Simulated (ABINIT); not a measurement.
# Quasiparticle gap of SnS2 (P-3m1) in ABINIT, part 3 of 3

How does a plane-wave GW calculation on SnS2 (P-3m1) run from the first input to the gap?

ABINIT 10.8.3; PBE and many-body steps on it, plane waves. Known limits of the many-body steps: not at the basis limit; screening head approximate; coarse k mesh.

So far. Step 4 (Empty states on the mesh, 3×3×2 mesh, 170 bands): On this mesh the gap is 1.871 eV. The earlier step found 1.444 eV, so this mesh misses an edge. Step 5 (Screening, 3×3×2 mesh, 156 bands, screening to 119.7 eV): Local fields lower ε∞ by 15 %. On a Γ-centred mesh this coarse the value itself is usually too large, while a short band sum pulls it down.

## (6) Self-energy, 3×3×2 mesh, 156 bands, screening to 119.7 eV

The self-energy is evaluated for the states that the input lists, and the levels follow from it, in one-shot runs by the linearised quasiparticle equation.

This step: G0W0 on PBE with spin-orbit coupling, plane waves, norm-conserving pseudopotentials.

Input file run.abi:

```
acell 3*1.0 Angstrom
rprim 
  3.645599877581 0.000000028408 0.000000000000
  -1.822799963392 3.157182091815 0.000000000000
  0.000000000000 0.000000000000 5.893400000000
ntypat 2
znucl 50 16
natom 3
typat 1 2 2
xred 
  0.000000000000 0.000000000000 0.000000000000
  0.333333333333 0.666666666667 0.252321583226
  0.666666666667 0.333333333333 0.747678416774
pp_dirpath "pseudos"
pseudos "Sn.upf, S.upf"
ecut 38
nspinor 2
ngkpt 3 3 2
nshiftk 1
shiftk 0 0 0
kptopt 1
chksymbreak 0
istwfk *1
occopt 1
irdwfk 1
optdriver 4
nband 156
gwcalctyp 0
ecutsigx 38
symsigma 0
nkptgw 2
kptgw 
  0.0000000000 0.0000000000 0.0000000000
  0.3333333333 0.0000000000 0.5000000000
bdgw 
  31 38
  31 38
ecuteps 4.4
irdscr 1
ppmodel 1
indata_prefix "in"
outdata_prefix "out"
tmpdata_prefix "tmp"
```

Started as:

```sh
$ OMP_NUM_THREADS=1 mpirun -n 4 abinit run.abi > log
```

Numbers of over 12 decimals in the logs are rounded to 6 here.

What it wrote:

```text
.Version 10.8.3 of ABINIT. v10.8.2 released Aug 2026.

 Symmetries : space group P-3 m 1 (#164); Bravais hP (primitive hexag.)
[... echo of the input left out ...]
== DATASET  1 ==================================================================
-   mpi_nproc: 4, omp_nthreads: 1 (-1 if OMP is not activated)

--- !DatasetInfo
iteration_state: {dtset: 1, }
dimensions: {natom: 3, nkpt: 6, mband: 156, nsppol: 1, nspinor: 2, nspden: 1, mpw: 5179, }
cutoff_energies: {ecut:  38.0, pawecutdg:  -1.0, }
electrons: {nelect:   3.40000000E+01, charge:   0.00000000E+00, occopt:   1.00000000E+00, tsmear:   1.00000000E-02, }

 SIGMA: Calculation of the GW corrections

 Based on a program developped by R.W. Godby, V. Olevano, G. Onida, and L. Reining.
 Incorporated in ABINIT by V. Olevano, G.-M. Rignanese, and M. Torrent.
.Using double precision arithmetic ; gwpc =  8

[... cell and pseudopotentials left out ...]
--------------------------------------------------------------------------------

 ==== K-mesh for the wavefunctions ====
 Number of points in the irreducible wedge :     6
[... list of points left out ...]
 Together with 12 symmetry operations and time-reversal symmetry
 yields    18 points in the full Brillouin Zone.

 ==== Q-mesh for screening function ====
 Number of points in the irreducible wedge :     6
[... list of points left out ...]
 Together with 12 symmetry operations and time-reversal symmetry
 yields    18 points in the full Brillouin Zone.

 vcoul_init : cutoff-mode = AUXILIARY_FUNCTION
 q-points for optical limit:   1
     1)      0.000010    0.000020    0.000030
 setmesh: FFT mesh size selected  =    36x   36x   64
          total number of points  =        82944

 Number of electrons calculated from density =   34.0000; Expected =   34.0000
 average of density, n =  0.074276
 r_s =    1.4758
 omega_plasma =   26.2893 [eV]

 === KS Band Gaps ===
  >>>> For spin  1
   Minimum direct gap =   1.9224 [eV], located at k-point      :   0.0000  0.0000  0.0000
   Fundamental gap    =   1.8706 [eV], Top of valence bands at :   0.0000  0.0000  0.0000
                                       Bottom of conduction at :   0.3333  0.0000  0.5000
 SIGMA fundamental parameters:
 PLASMON POLE MODEL  1
 number of plane-waves for SigmaX                 5179
 number of plane-waves for SigmaC and W            197
 number of plane-waves for wavefunctions          5179
 number of bands                                   156
 number of independent spin polarizations            1
 number of spinorial components                      2
 number of k-points in IBZ                           6
 number of q-points in IBZ                           6
 number of symmetry operations                      12
 number of k-points in BZ                           18
 number of q-points in BZ                           18
 number of frequencies for dSigma/dE                 9
 frequency step for dSigma/dE [eV]                0.25
 number of omega for Sigma on real axis              0
 max omega for Sigma on real axis  [eV]           0.00
 zcut for avoiding poles [eV]                     0.10

 EPSILON^-1 parameters (SCR file):
 dimension of the eps^-1 matrix on file            197
 dimension of the eps^-1 matrix used               197
 number of plane-waves for wavefunctions          5179
 number of bands                                   156
 number of q-points in IBZ                           6
 number of frequencies                               2
 number of real frequencies                          1
 number of imag frequencies                          1

 matrix elements of self-energy operator (all in [eV])

 Perturbative Calculation

--- !SelfEnergy_ee
iteration_state: {dtset: 1, }
kpoint     : [   0.000,    0.000,    0.000, ]
spin       : 1
KS_gap     :    1.922
QP_gap     :    2.806
Delta_QP_KS:    0.883
data: !SigmaeeData |
     Band     E0 <VxcDFT>   SigX SigC(E0)      Z dSigC/dE  Sig(E)    E-E0       E
       31   4.451 -13.623 -16.249   2.430   0.774  -0.293 -13.774  -0.151   4.300
       32   4.451 -13.623 -16.249   2.430   0.774  -0.293 -13.774  -0.151   4.300
       33   4.759 -13.499 -16.058   2.353   0.775  -0.291 -13.659  -0.160   4.599
       34   4.759 -13.499 -16.058   2.353   0.775  -0.291 -13.659  -0.160   4.599
       35   6.681 -13.072  -8.872  -3.296   0.801  -0.248 -12.348   0.724   7.405
       36   6.681 -13.072  -8.872  -3.296   0.801  -0.248 -12.348   0.724   7.405
       37   8.437 -10.975  -6.273  -3.960   0.812  -0.231 -10.372   0.603   9.039
       38   8.437 -10.975  -6.273  -3.960   0.812  -0.231 -10.372   0.603   9.039

--- !SelfEnergy_ee
iteration_state: {dtset: 1, }
kpoint     : [   0.333,    0.000,    0.500, ]
spin       : 1
KS_gap     :    2.380
QP_gap     :    3.269
Delta_QP_KS:    0.889
data: !SigmaeeData |
     Band     E0 <VxcDFT>   SigX SigC(E0)      Z dSigC/dE  Sig(E)    E-E0       E
       31   3.701 -12.719 -15.588   2.536   0.775  -0.291 -12.977  -0.258   3.442
       32   3.701 -12.719 -15.588   2.536   0.775  -0.291 -12.977  -0.258   3.442
       33   4.249 -13.337 -16.032   2.453   0.773  -0.293 -13.524  -0.187   4.062
       34   4.249 -13.337 -16.032   2.453   0.773  -0.293 -13.524  -0.187   4.062
       35   6.629 -12.867  -8.975  -3.014   0.799  -0.252 -12.166   0.701   7.331
       36   6.629 -12.867  -8.975  -3.014   0.799  -0.252 -12.166   0.701   7.331
       37   9.716 -11.068  -6.337  -4.004   0.808  -0.238 -10.481   0.587  10.303
       38   9.716 -11.068  -6.337  -4.004   0.808  -0.238 -10.481   0.587  10.303

== END DATASET(S) ==============================================================
================================================================================

 -outvars: echo values of variables after computation  --------
           etotal      0.0000000000E+00
            nband         156
             nkpt           6
          spgroup         164
 [... the other variables as echoed above ...]

 Calculation completed.
```

Run time: 51 s. Hardware: 4 MPI ranks of Arm Neoverse V2, shared host; peak memory 1.3 GiB; 3.4 min of CPU time.

This step gave:

```
G0W0 gap on the points computed              : 2.732 eV
starting gap on the mesh                     : 1.871 eV
k of the valence top                         : 0, 0, 0
k of the conduction bottom                   : 0.3333, 0, 0.5
Z at the valence top                         : 0.775
Z at the conduction bottom                   : 0.799
least direct G0W0 gap on the computed points : 2.806 eV
```

The gap on the mesh goes from 1.87 eV to 2.73 eV, a correction of +0.86 eV. The start differs from the 1.44 eV found before because the two sample other k points.

Limits: finite bands, cutoff and mesh; screening head approximate; coarse k mesh. v1 is the top filled band, c1 the lowest empty one. The levels before and after the correction (eV, zero at the valence-band top of each column):

|  | conduction bottom | valence top |
| --- | --- | --- |
| Kohn-Sham | 1.87 | 0.00 |
| G0W0 | 2.73 | 0.00 |

|  | level | energy (eV) |
| --- | --- | --- |
| Kohn-Sham | Γ v3 | -0.308 |
| Kohn-Sham | Γ v2-v1 | 0.000 |
| Kohn-Sham | Γ c1-c2 | 1.922 |
| Kohn-Sham | Γ c3 | 3.678 |
| Kohn-Sham | (0.333 0 0.5) v3 | -1.058 |
| Kohn-Sham | (0.333 0 0.5) v2-v1 | -0.509 |
| Kohn-Sham | (0.333 0 0.5) c1-c2 | 1.871 |
| Kohn-Sham | (0.333 0 0.5) c3 | 4.957 |
| G0W0 | Γ v3 | -0.299 |
| G0W0 | Γ v2-v1 | 0.000 |
| G0W0 | Γ c1-c2 | 2.806 |
| G0W0 | Γ c3 | 4.440 |
| G0W0 | (0.333 0 0.5) v3 | -1.157 |
| G0W0 | (0.333 0 0.5) v2-v1 | -0.537 |
| G0W0 | (0.333 0 0.5) c1-c2 | 2.732 |
| G0W0 | (0.333 0 0.5) c3 | 5.704 |

## (7) Where the time went

Times are wall times on 4 MPI ranks of Arm Neoverse V2, shared host, good to a factor of about two.

| step | time | share | memory (GiB) |
| --- | --- | --- | --- |
| ground state | 2.4 min | 28 % | 0.51 |
| bands along the symmetry lines | 1.8 min | 21 % | 0.59 |
| empty states on the mesh | 2.3 min | 27 % | 0.5 |
| screening | 72 s | 14 % | 1.7 |
| self-energy | 51 s | 10 % | 1.3 |

## (8) Summary of results

```
PBE gap                              : 1.39 eV, indirect
G0W0 gap on the mesh                 : 2.73 eV
G0W0 gap over the zone (rigid shift) : 2.25 eV
GW settings                          : 3×3×2 mesh, 156 bands, screening to 119.7 eV, Godby-Needs plasmon pole
known limits                         : not at the basis limit; screening head approximate; coarse k mesh
```

In words: G0W0 moves the gap on the mesh from 1.87 eV to 2.73 eV (+0.86 eV), with Z of 0.78 and 0.80 at the edges. The mesh misses the band edges by 0.49 eV in all; a rigid shift gives 2.25 eV for the zone. Local fields lower the RPA ε∞ on this mesh from 14.89 to 12.65; a Γ-centred mesh this coarse tends to raise both, most where the direct gap is narrow, while a short band sum lowers them. Only 2 of the mesh's irreducible points were corrected, so a valley elsewhere could overtake. Bands and cutoff are finite, so the gap is not at the basis limit. The miss can reach some tenths of an eV and take either sign; the mesh is an error of its own. In the G0W0 run levels were corrected at 2 k points alone, so a gap called «on the mesh» is the least over those, and an edge elsewhere would be missed. A denser mesh or path gives a starting gap of 1.39 eV: the GW mesh misses a band edge, so its gaps are not the fundamental one. The 3×3×2 mesh is coarse for this cell, which bears on the long-range parts of exchange and screening. The long-wavelength limit of the screening leaves out the non-local commutator, which shifts ε∞.

[Paths, hosts, dates, memory and timing lines, banners, echoed tables and standing remarks are left out of the program output.]

[Logs are printed without paths, hosts, clocks, repeated set-up lines and the standing remarks that a program may print on its own settings, such as how far it seeks lower states.]

[Runs of the session that timed out or met a known fault of the program may be left out.]

[Hosts, paths, dates, database ids (printed as entryN), source tags and the programs' standing remarks are cut or masked in the printed files.]

[G0W0 gaps are taken among the corrected bands and points alone; a level outside them can change the order at an edge.]

[Where the unnamed code stands beside ABINIT at settings called matched, ABINIT's density can come from a denser mesh and the files from another edition; pairs whose starting gaps differed by over 0.03 eV were left out, so agreement reads better than it is.]
